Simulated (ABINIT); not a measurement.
# Beyond one shot: NbAgO3 (Pm-3m), part 2 of 3

Wanted: G0W0 and self-consistent gaps of NbAgO3 (Pm-3m), with the cost of the cycles.

ABINIT 10.8.3; LDA and many-body steps on it, plane waves. Known limits of the many-body steps: not at the basis limit; d shell near the gap, gap tends to lie low; no spin-orbit coupling; coarse k mesh.

So far. Step 4 (G0W0): The gap on the mesh goes from 1.31 eV to 2.64 eV, a correction of +1.33 eV. Step 5 (QSGW, cycle 1): Against G0W0 in ABINIT (2×2×2 mesh, 51 bands, screening to 87.1 eV, Godby-Needs plasmon pole), the gap moves by −0.190 eV.

### 6. Screening, 2×2×2 mesh, 51 bands, screening to 87.1 eV

This step: RPA screening on LDA, plane waves, norm-conserving pseudopotentials.

File run.abi:

```
acell 3*1.0 Angstrom
rprim 
  4.023986000000 0.000000000000 0.000000000000
  0.000000000000 4.023986000000 0.000000000000
  0.000000000000 0.000000000000 4.023986000000
ntypat 3
znucl 41 47 8
natom 5
typat 1 2 3 3 3
xred 
  0.000000000000 0.000000000000 0.000000000000
  0.500000000000 0.500000000000 0.500000000000
  0.500000000000 0.000000000000 0.000000000000
  0.000000000000 0.500000000000 0.000000000000
  0.000000000000 0.000000000000 0.500000000000
pp_dirpath "pseudos"
pseudos "Nb.upf, Ag.upf, O.upf"
ecut 39
ngkpt 2 2 2
nshiftk 1
shiftk 0 0 0
kptopt 1
chksymbreak 0
istwfk *1
occopt 1
irdwfk 1
optdriver 3
nband 51
ecuteps 3.2
inclvkb 2
awtr 1
symchi 1
gwcalctyp 28
mbpt_sciss 1.463 eV
nqptdm 1
qptdm 
  0 0 0
indata_prefix "in"
outdata_prefix "out"
tmpdata_prefix "tmp"
```

Command:

```sh
$ OMP_NUM_THREADS=1 mpirun -n 4 abinit run.abi > log
```

What it wrote:

```text
.Version 10.8.3 of ABINIT. v10.8.2 released Aug 2026.

 Symmetries : space group Pm -3 m (#221); Bravais cP (primitive cubic)
[... echo of the input left out ...]
== DATASET  1 ==================================================================
-   mpi_nproc: 4, omp_nthreads: 1 (-1 if OMP is not activated)

--- !DatasetInfo
iteration_state: {dtset: 1, }
dimensions: {natom: 5, nkpt: 4, mband: 51, nsppol: 1, nspinor: 1, nspden: 1, mpw: 5137, }
cutoff_energies: {ecut:  39.0, pawecutdg:  -1.0, }
electrons: {nelect:   5.00000000E+01, charge:   0.00000000E+00, occopt:   1.00000000E+00, tsmear:   1.00000000E-02, }

 SCREENING: Calculation of the susceptibility and dielectric matrices

 Based on a program developped by R.W. Godby, V. Olevano, G. Onida, and L. Reining.
 Incorporated in ABINIT by V. Olevano, G.-M. Rignanese, and M. Torrent.
.Using double precision arithmetic ; gwpc =  8

[... cell and pseudopotentials left out ...]
--------------------------------------------------------------------------------

 ==== K-mesh for the wavefunctions ====
 Number of points in the irreducible wedge :     4
[... list of points left out ...]
 Together with 48 symmetry operations and time-reversal symmetry
 yields     8 points in the full Brillouin Zone.

 ==== Q-mesh for the screening function ====
 Number of points in the irreducible wedge :     4
[... list of points left out ...]
 Together with 48 symmetry operations and time-reversal symmetry
 yields     8 points in the full Brillouin Zone.

 setmesh: FFT mesh size selected  =    27x   27x   27
          total number of points  =        19683

 vcoul_init : cutoff-mode = AUXILIARY_FUNCTION
 q-points for optical limit:   1
     1)      0.000010    0.000020    0.000030

 Dielectric matrix will be calculated only for some
 selected q points provided by the user through the input variables
 nqptdm and qptdm

- screening: taking advantage of time-reversal symmetry
- Maximum band index for partially occupied states nbvw = 25
- Remaining bands to be divided among processors   nbcw = 26
- Number of bands treated by each node ~6

 rdqps: reading QP wavefunctions of the previous step
        looking for file in_QPS
 file not found, 1st iteration initialized with KS eigenelements

 screening : performing a first self-consistency
 update of the energies in W by a scissor operator
 applying a scissor operator of [eV] :   1.463

 Number of electrons calculated from density =   50.0000; Expected =   50.0000
 average of density, n =  0.113711
 r_s =    1.2805
 omega_plasma =   32.5280 [eV]

 calculating chi0 at frequencies [eV] :
  1    0.000000E+00    0.000000E+00
  2    0.000000E+00    3.252802E+01

--------------------------------------------------------------------------------
  q-point number  1        q = ( 0.000000, 0.000000, 0.000000) [r.l.u.]
--------------------------------------------------------------------------------
[... chi0 elements left out ...]
 For q-point:  0.000010 0.000020 0.000030
  dielectric constant =  12.1653
  dielectric constant without local fields =  12.4839

  Average fulfillment of the sum rule on Im[epsilon] for q-point    1 :     25.95  [%]
[... wings left out ...]
== END DATASET(S) ==============================================================
================================================================================

 -outvars: echo values of variables after computation  --------
           etotal      0.0000000000E+00
            nband          51
             nkpt           4
          spgroup         221
 [... the other variables as echoed above ...]

 Calculation completed.
```

It took 4.8 s on 4 MPI ranks of Arm Neoverse V2, shared host; peak memory 0.49 GiB; 19 s of CPU time.

This step gave:

```yaml
eps_infinity_with_local_fields_on_this_mesh_along_the_program_s_q_direction: 12.17
the_same_without_local_fields: 12.48
plasma_frequency: 32.53 eV
plane_waves_in_the_screening_matrix: 123
```

This screening uses the functional's bands under a rigid shift, the mean opening of the cycle before.

### 7. Screening, 2×2×2 mesh, 51 bands, screening to 87.1 eV

This step: RPA screening on LDA from quasiparticle energies and orbitals, plane waves, norm-conserving pseudopotentials.

run.abi, as its differences from that of step 6:

```diff
@@ -32,7 +32,9 @@
 symchi 1
+irdqps 1
 gwcalctyp 28
-mbpt_sciss 1.463 eV
-nqptdm 1
+nqptdm 3
 qptdm 
-  0 0 0
+  0.5000000000 0.0000000000 0.0000000000
+  0.5000000000 0.5000000000 0.0000000000
+  0.5000000000 0.5000000000 0.5000000000
 indata_prefix "in"
```

File mrgscr.stdin:

```
2
merged
q0_SCR
out_SCR
1
```

Command:

```sh
$ OMP_NUM_THREADS=1 mpirun -n 4 abinit run.abi > log; mrgscr < mrgscr.stdin
```

What it wrote:

```text
.Version 10.8.3 of ABINIT. v10.8.2 released Aug 2026.

 Symmetries : space group Pm -3 m (#221); Bravais cP (primitive cubic)
[... echo of the input left out ...]
== DATASET  1 ==================================================================
-   mpi_nproc: 4, omp_nthreads: 1 (-1 if OMP is not activated)

--- !DatasetInfo
iteration_state: {dtset: 1, }
dimensions: {natom: 5, nkpt: 4, mband: 51, nsppol: 1, nspinor: 1, nspden: 1, mpw: 5137, }
cutoff_energies: {ecut:  39.0, pawecutdg:  -1.0, }
[...]
q-point number  1        q = ( 0.500000, 0.000000, 0.000000) [r.l.u.]
--------------------------------------------------------------------------------
[... chi0 elements left out ...]
  Average fulfillment of the sum rule on Im[epsilon] for q-point    2 :     36.52  [%]

--------------------------------------------------------------------------------
  q-point number  2        q = ( 0.500000, 0.500000, 0.000000) [r.l.u.]
--------------------------------------------------------------------------------
[... chi0 elements left out ...]
  Average fulfillment of the sum rule on Im[epsilon] for q-point    3 :     33.19  [%]

 [... 1 further q-points ...]
```

Elapsed: 3.3 s, on 4 MPI ranks; peak memory 0.49 GiB.

Numbers from this step:

```yaml
plasma_frequency: 32.53 eV
plane_waves_in_the_screening_matrix: 123
```

This screening reads the quasiparticle levels of the cycle before.

### 8. QSGW, cycle 2

The corrected levels of the last cycle go back in.

This step: QSGW on LDA, plane waves, norm-conserving pseudopotentials.

run.abi, as its differences from that of step 7:

```diff
@@ -26,12 +26,10 @@
 irdwfk 1
-optdriver 3
+optdriver 4
 nband 51
-ecuteps 3.2
-inclvkb 2
-awtr 1
-symchi 1
-irdqps 1
 gwcalctyp 28
-nqptdm 3
-qptdm 
+ecutsigx 39
+symsigma 0
+nkptgw 4
+kptgw 
+  0.0000000000 0.0000000000 0.0000000000
   0.5000000000 0.0000000000 0.0000000000
@@ -39,2 +37,12 @@
   0.5000000000 0.5000000000 0.5000000000
+bdgw 
+  12 34
+  12 34
+  12 34
+  12 34
+ecuteps 3.2
+irdscr 1
+ppmodel 1
+irdqps 1
+rhoqpmix 0.3
 indata_prefix "in"
```

Command:

```sh
$ OMP_NUM_THREADS=1 mpirun -n 4 abinit run.abi > log
```

What it wrote:

```text
.Version 10.8.3 of ABINIT. v10.8.2 released Aug 2026.

 Symmetries : space group Pm -3 m (#221); Bravais cP (primitive cubic)
[... echo of the input left out ...]
== DATASET  1 ==================================================================
-   mpi_nproc: 4, omp_nthreads: 1 (-1 if OMP is not activated)

--- !DatasetInfo
iteration_state: {dtset: 1, }
dimensions: {natom: 5, nkpt: 4, mband: 51, nsppol: 1, nspinor: 1, nspden: 1, mpw: 5137, }
cutoff_energies: {ecut:  39.0, pawecutdg:  -1.0, }
[...]
.  kptgw no:  2; Maximum DeltaE = (   0.171  -0.000) for band index:  3
.  kptgw no:  3; Maximum DeltaE = (   0.032  -0.000) for band index:  5
.  kptgw no:  4; Maximum DeltaE = (   0.175  -0.001) for band index:  9

== END DATASET(S) ==============================================================
================================================================================

 -outvars: echo values of variables after computation  --------
           etotal      0.0000000000E+00
            nband          51
             nkpt           4
          spgroup         221
 [... the other variables as echoed above ...]

 Calculation completed.
```

Wall time 12 s (4 MPI ranks); peak memory 1.2 GiB.

Numbers from this step:

- quasiparticle gap on the mesh: 2.851 eV
- gap of the density functional on the mesh: 1.309 eV
- k of the valence top: 0.5, 0.5, 0
- k of the conduction bottom: 0, 0, 0
- least direct quasiparticle gap on the computed points: 3.692 eV

Against the cycle before, the gap moves by +0.404 eV.

### 9. Screening, 2×2×2 mesh, 51 bands, screening to 87.1 eV

This step: RPA screening on LDA, plane waves, norm-conserving pseudopotentials.

run.abi, as its differences from that of step 8:

```diff
@@ -26,23 +26,13 @@
 irdwfk 1
-optdriver 4
+optdriver 3
 nband 51
+ecuteps 3.2
+inclvkb 2
+awtr 1
+symchi 1
 gwcalctyp 28
-ecutsigx 39
-symsigma 0
-nkptgw 4
-kptgw 
-  0.0000000000 0.0000000000 0.0000000000
-  0.5000000000 0.0000000000 0.0000000000
-  0.5000000000 0.5000000000 0.0000000000
-  0.5000000000 0.5000000000 0.5000000000
-bdgw 
-  12 34
-  12 34
-  12 34
-  12 34
-ecuteps 3.2
-irdscr 1
-ppmodel 1
-irdqps 1
-rhoqpmix 0.3
+mbpt_sciss 1.817 eV
+nqptdm 1
+qptdm 
+  0 0 0
 indata_prefix "in"
```

What it wrote:

```text
.Version 10.8.3 of ABINIT. v10.8.2 released Aug 2026.

 Symmetries : space group Pm -3 m (#221); Bravais cP (primitive cubic)
[... echo of the input left out ...]
== DATASET  1 ==================================================================
-   mpi_nproc: 4, omp_nthreads: 1 (-1 if OMP is not activated)

--- !DatasetInfo
iteration_state: {dtset: 1, }
dimensions: {natom: 5, nkpt: 4, mband: 51, nsppol: 1, nspinor: 1, nspden: 1, mpw: 5137, }
cutoff_energies: {ecut:  39.0, pawecutdg:  -1.0, }
[...]
[... chi0 elements left out ...]
 For q-point:  0.000010 0.000020 0.000030
  dielectric constant =  11.3665
  dielectric constant without local fields =  11.6418

  Average fulfillment of the sum rule on Im[epsilon] for q-point    1 :     26.34  [%]
[... wings left out ...]
== END DATASET(S) ==============================================================
================================================================================

 -outvars: echo values of variables after computation  --------
           etotal      0.0000000000E+00
            nband          51
             nkpt           4
          spgroup         221
 [... the other variables as echoed above ...]

 Calculation completed.
```

Elapsed: 4.8 s, on 4 MPI ranks; peak memory 0.49 GiB.

This step gave:

* ε∞ with local fields, on this mesh, along the program's q direction: 11.37
* the same without local fields: 11.64
* plasma frequency: 32.53 eV
* plane waves in the screening matrix: 123

This screening uses the functional's bands under a rigid shift, the mean opening of the cycle before.

### 10. Screening, 2×2×2 mesh, 51 bands, screening to 87.1 eV

This step: RPA screening on LDA from quasiparticle energies and orbitals, plane waves, norm-conserving pseudopotentials.

run.abi, as its differences from that of step 9:

```diff
@@ -32,7 +32,9 @@
 symchi 1
+irdqps 1
 gwcalctyp 28
-mbpt_sciss 1.817 eV
-nqptdm 1
+nqptdm 3
 qptdm 
-  0 0 0
+  0.5000000000 0.0000000000 0.0000000000
+  0.5000000000 0.5000000000 0.0000000000
+  0.5000000000 0.5000000000 0.5000000000
 indata_prefix "in"
```

mrgscr.stdin is that of step 7.

Command:

```sh
$ OMP_NUM_THREADS=1 mpirun -n 4 abinit run.abi > log; mrgscr < mrgscr.stdin
```

What it wrote:

```text
.Version 10.8.3 of ABINIT. v10.8.2 released Aug 2026.

 Symmetries : space group Pm -3 m (#221); Bravais cP (primitive cubic)
[... echo of the input left out ...]
== DATASET  1 ==================================================================
-   mpi_nproc: 4, omp_nthreads: 1 (-1 if OMP is not activated)

--- !DatasetInfo
iteration_state: {dtset: 1, }
dimensions: {natom: 5, nkpt: 4, mband: 51, nsppol: 1, nspinor: 1, nspden: 1, mpw: 5137, }
cutoff_energies: {ecut:  39.0, pawecutdg:  -1.0, }
[...]
q-point number  1        q = ( 0.500000, 0.000000, 0.000000) [r.l.u.]
--------------------------------------------------------------------------------
[... chi0 elements left out ...]
  Average fulfillment of the sum rule on Im[epsilon] for q-point    2 :     36.90  [%]

--------------------------------------------------------------------------------
  q-point number  2        q = ( 0.500000, 0.500000, 0.000000) [r.l.u.]
--------------------------------------------------------------------------------
[... chi0 elements left out ...]
  Average fulfillment of the sum rule on Im[epsilon] for q-point    3 :     33.51  [%]

 [... 1 further q-points ...]
```

The job ended after 3.3 s (4 MPI ranks; peak memory 0.49 GiB; 13 s of CPU time).

Numbers from this step:

```
plasma frequency                    : 32.53 eV
plane waves in the screening matrix : 123
```

This screening reads the quasiparticle levels of the cycle before.

### 11. QSGW, cycle 3

This step: QSGW on LDA, plane waves, norm-conserving pseudopotentials.

run.abi, as its differences from that of step 10:

```diff
@@ -26,12 +26,10 @@
 irdwfk 1
-optdriver 3
+optdriver 4
 nband 51
-ecuteps 3.2
-inclvkb 2
-awtr 1
-symchi 1
-irdqps 1
 gwcalctyp 28
-nqptdm 3
-qptdm 
+ecutsigx 39
+symsigma 0
+nkptgw 4
+kptgw 
+  0.0000000000 0.0000000000 0.0000000000
   0.5000000000 0.0000000000 0.0000000000
@@ -39,2 +37,12 @@
   0.5000000000 0.5000000000 0.5000000000
+bdgw 
+  12 34
+  12 34
+  12 34
+  12 34
+ecuteps 3.2
+irdscr 1
+ppmodel 1
+irdqps 1
+rhoqpmix 0.3
 indata_prefix "in"
```

Command:

```sh
$ OMP_NUM_THREADS=1 mpirun -n 4 abinit run.abi > log
```

What it wrote:

```text
.Version 10.8.3 of ABINIT. v10.8.2 released Aug 2026.

 Symmetries : space group Pm -3 m (#221); Bravais cP (primitive cubic)
[... echo of the input left out ...]
== DATASET  1 ==================================================================
-   mpi_nproc: 4, omp_nthreads: 1 (-1 if OMP is not activated)

--- !DatasetInfo
iteration_state: {dtset: 1, }
dimensions: {natom: 5, nkpt: 4, mband: 51, nsppol: 1, nspinor: 1, nspden: 1, mpw: 5137, }
cutoff_energies: {ecut:  39.0, pawecutdg:  -1.0, }
[...]
.  kptgw no:  2; Maximum DeltaE = (  -0.012  -0.000) for band index: 22
.  kptgw no:  3; Maximum DeltaE = (   0.008  -0.000) for band index: 19
.  kptgw no:  4; Maximum DeltaE = (   0.014   0.000) for band index: 20

== END DATASET(S) ==============================================================
================================================================================

 -outvars: echo values of variables after computation  --------
           etotal      0.0000000000E+00
            nband          51
             nkpt           4
          spgroup         221
 [... the other variables as echoed above ...]

 Calculation completed.
```

Elapsed: 12 s, on 4 MPI ranks; peak memory 1.2 GiB; 48 s of CPU time.

Numbers from this step:

| Quantity | Value |
| --- | --- |
| quasiparticle gap on the mesh | 2.895 eV |
| gap of the density functional on the mesh | 1.309 eV |
| k of the valence top | 0.5, 0.5, 0 |
| k of the conduction bottom | 0.5, 0, 0 |
| least direct quasiparticle gap on the computed points | 3.521 eV |

Against the cycle before, the gap moves by +0.044 eV.

### 12. Screening, 2×2×2 mesh, 51 bands, screening to 87.1 eV

This step: RPA screening on LDA, plane waves, norm-conserving pseudopotentials.

run.abi, as its differences from that of step 11:

```diff
@@ -26,23 +26,13 @@
 irdwfk 1
-optdriver 4
+optdriver 3
 nband 51
+ecuteps 3.2
+inclvkb 2
+awtr 1
+symchi 1
 gwcalctyp 28
-ecutsigx 39
-symsigma 0
-nkptgw 4
-kptgw 
-  0.0000000000 0.0000000000 0.0000000000
-  0.5000000000 0.0000000000 0.0000000000
-  0.5000000000 0.5000000000 0.0000000000
-  0.5000000000 0.5000000000 0.5000000000
-bdgw 
-  12 34
-  12 34
-  12 34
-  12 34
-ecuteps 3.2
-irdscr 1
-ppmodel 1
-irdqps 1
-rhoqpmix 0.3
+mbpt_sciss 1.790 eV
+nqptdm 1
+qptdm 
+  0 0 0
 indata_prefix "in"
```

What it wrote:

```text
.Version 10.8.3 of ABINIT. v10.8.2 released Aug 2026.

 Symmetries : space group Pm -3 m (#221); Bravais cP (primitive cubic)
[... echo of the input left out ...]
== DATASET  1 ==================================================================
-   mpi_nproc: 4, omp_nthreads: 1 (-1 if OMP is not activated)

--- !DatasetInfo
iteration_state: {dtset: 1, }
dimensions: {natom: 5, nkpt: 4, mband: 51, nsppol: 1, nspinor: 1, nspden: 1, mpw: 5137, }
cutoff_energies: {ecut:  39.0, pawecutdg:  -1.0, }
[...]
[... chi0 elements left out ...]
 For q-point:  0.000010 0.000020 0.000030
  dielectric constant =  11.4227
  dielectric constant without local fields =  11.7010

  Average fulfillment of the sum rule on Im[epsilon] for q-point    1 :     26.31  [%]
[... wings left out ...]
== END DATASET(S) ==============================================================
================================================================================

 -outvars: echo values of variables after computation  --------
           etotal      0.0000000000E+00
            nband          51
             nkpt           4
          spgroup         221
 [... the other variables as echoed above ...]

 Calculation completed.
```

The job ended after 4.8 s (4 MPI ranks; peak memory 0.49 GiB).

Numbers from this step:

* ε∞ with local fields, on this mesh, along the program's q direction: 11.42
* the same without local fields: 11.70
* plasma frequency: 32.53 eV
* plane waves in the screening matrix: 123

This screening uses the functional's bands under a rigid shift, the mean opening of the cycle before.

### 13. Screening, 2×2×2 mesh, 51 bands, screening to 87.1 eV

This step: RPA screening on LDA from quasiparticle energies and orbitals, plane waves, norm-conserving pseudopotentials.

run.abi, as its differences from that of step 12:

```diff
@@ -32,7 +32,9 @@
 symchi 1
+irdqps 1
 gwcalctyp 28
-mbpt_sciss 1.790 eV
-nqptdm 1
+nqptdm 3
 qptdm 
-  0 0 0
+  0.5000000000 0.0000000000 0.0000000000
+  0.5000000000 0.5000000000 0.0000000000
+  0.5000000000 0.5000000000 0.5000000000
 indata_prefix "in"
```

mrgscr.stdin is that of step 10.

Command:

```sh
$ OMP_NUM_THREADS=1 mpirun -n 4 abinit run.abi > log; mrgscr < mrgscr.stdin
```

What it wrote:

```text
.Version 10.8.3 of ABINIT. v10.8.2 released Aug 2026.

 Symmetries : space group Pm -3 m (#221); Bravais cP (primitive cubic)
[... echo of the input left out ...]
== DATASET  1 ==================================================================
-   mpi_nproc: 4, omp_nthreads: 1 (-1 if OMP is not activated)

--- !DatasetInfo
iteration_state: {dtset: 1, }
dimensions: {natom: 5, nkpt: 4, mband: 51, nsppol: 1, nspinor: 1, nspden: 1, mpw: 5137, }
cutoff_energies: {ecut:  39.0, pawecutdg:  -1.0, }
[...]
q-point number  1        q = ( 0.500000, 0.000000, 0.000000) [r.l.u.]
--------------------------------------------------------------------------------
[... chi0 elements left out ...]
  Average fulfillment of the sum rule on Im[epsilon] for q-point    2 :     36.96  [%]

--------------------------------------------------------------------------------
  q-point number  2        q = ( 0.500000, 0.500000, 0.000000) [r.l.u.]
--------------------------------------------------------------------------------
[... chi0 elements left out ...]
  Average fulfillment of the sum rule on Im[epsilon] for q-point    3 :     33.54  [%]

 [... 1 further q-points ...]
```

Wall time 3.3 s (4 MPI ranks); peak memory 0.49 GiB.

Numbers from this step:

```yaml
plasma_frequency: 32.53 eV
plane_waves_in_the_screening_matrix: 123
```

This screening reads the quasiparticle levels of the cycle before.

(Continued in part 3 of 3.)

[Paths, hosts, dates, memory and timing lines, banners, echoed tables and standing remarks are left out of the program output.]

[Logs are printed without paths, hosts, clocks, repeated set-up lines and the standing remarks that a program may print on its own settings, such as how far it seeks lower states.]

[Runs of the session that timed out or met a known fault of the program may be left out.]

[Hosts, paths, dates, database ids (printed as entryN), source tags and the programs' standing remarks are cut or masked in the printed files.]

[G0W0 gaps are taken among the corrected bands and points alone; a level outside them can change the order at an edge.]

[Where the unnamed code stands beside ABINIT at settings called matched, ABINIT's density can come from a denser mesh and the files from another edition; pairs whose starting gaps differed by over 0.03 eV were left out, so agreement reads better than it is.]
